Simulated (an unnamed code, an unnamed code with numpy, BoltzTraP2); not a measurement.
## CuI: electron mobility, acoustic against temperature, fitted and tested on a withheld row

System: CuI, 2 Cu and 2 I in the cell, space group P-3m1. Cell as run: a = 4.007, b = 4.007, c = 7.015 Å, angles 90.0, 90.0, 120.0°, 4 atoms. From the study “CuI: polar coupling, polarons and model mobilities”.

Method: DFT LDA, scalar-relativistic, plane waves, PAW (unnamed code). Settings shared by all rows: cutoff 420 eV. The relaxation-time mobilities include in-scattering, computed again from the inputs after a first pass without it. The continuum model cannot tell whether a carrier traps itself on a few atoms, as holes do in many halides and oxides. Two models stand side by side: the polaron model dresses the carrier and counts polar modes alone, while the relaxation-time model keeps the bare mass and adds acoustic and impurity scattering, so their mobilities need not agree. Hellwarth's formula also reads low where kT is well under the phonon energy, by about 3kT/2ħω. These are closed-form models on parabolic, isotropic bands, good for trends.

Models at n = N_ionised = 1e16 cm^-3; no intervalley or optical deformation scattering.

Results; the value marked ? is withheld:

| temperature (K) | electron mobility, acoustic (cm²/Vs) |
| --- | --- |
| 100 | 175000 |
| 150 | 95400 |
| 200 | 62000 |
| 300 | 33800 |
| 400 | 21900 |
| 500 | ? |
| 700 | 9480 |

**Question.** Fit the rows given and predict the electron mobility, acoustic at temperature = 500 K.

**Law.** Phonon-limited mobilities often follow a power of the temperature over a limited range, a straight line of ln μ against ln T. Only rows from 200 K up are used. In symbols, ln μ = c0 + c1 ln T, with electron mobility, acoustic in cm²/Vs.

**Fit.** Least squares on 4 rows: the means are 5.88617 for ln T and 10.1535 for ln μ; the sums about the means are Sxx = 0.832076 and Sxy = -1.24769. So c1 = Sxy/Sxx = -1.4995 and c0 = 10.1535 − c1 × 5.88617 = 18.98.

| temperature (K) | ln T | ln μ | computed | fit | computed − fit |
| --- | --- | --- | --- | --- | --- |
| 200 | 5.2983 | 11.0349 | 62000 | 62019.2 | -19.2 |
| 300 | 5.7038 | 10.4282 | 33800 | 33764.0 | 36.0 |
| 400 | 5.9915 | 9.9942 | 21900 | 21933.0 | -33.0 |
| 700 | 6.5511 | 9.1569 | 9480 | 9477.0 | 3.0 |

The exponent is c1 = -1.5, so μ goes as T^-1.5 over this range. This recovers the T^(−3/2) law that the deformation-potential formula has built in.

**Prediction.** At temperature = 500 K, ln T = 6.2146, the fit gives ln μ = 9.6612, so the law predicts 15696.7 cm²/Vs. The computed value is 15700 cm²/Vs, 3.3 above the prediction (under 0.1 % of it). The row lies between fitted rows, so this is an interpolation.

Measured cost of this study's runs, whether or not they are used above (LDA, CuI, 4 atoms), all on 2 threads of Intel Xeon Platinum 8488C (Sapphire Rapids), shared host:

| program | run | k-mesh | cutoff | dense mesh | runs | wall time |
| --- | --- | --- | --- | --- | --- | --- |
| unnamed code | SCF | 6×6×4 | 420 eV | – | 1 | 3.8 s |
| unnamed code | cell relaxation | 9×9×4 | 420 eV | – | 3 | 7.2 to 38 s each |
| unnamed code | SCF | 9×9×4 | 420 eV | – | 1 | 3 s |
| unnamed code | SCF, dense-mesh levels and bands, from a saved state | 9×9×4 | 420 eV | 18×18×8 | 1 | 17 s |
| unnamed code | SCF and states at listed k-points, from a saved state | 9×9×4 | 420 eV | – | 3 | 3.6 to 13 s each |
| BoltzTraP2 | BoltzTraP2 interpolation and integration | – | – | 18×18×8 | 1 | 3.8 s |
| unnamed code | relaxation of atoms and states at listed k-points | 6×6×4 | 420 eV | – | 6 | 7.7 to 14 s each |
| unnamed code | DFPT phonons | 9×9×4 | 420 eV | – | 1 | 3.6 min |

[Hosts, paths, dates, database ids (printed as entryN), source tags and the programs' standing remarks are cut or masked in the printed files.]
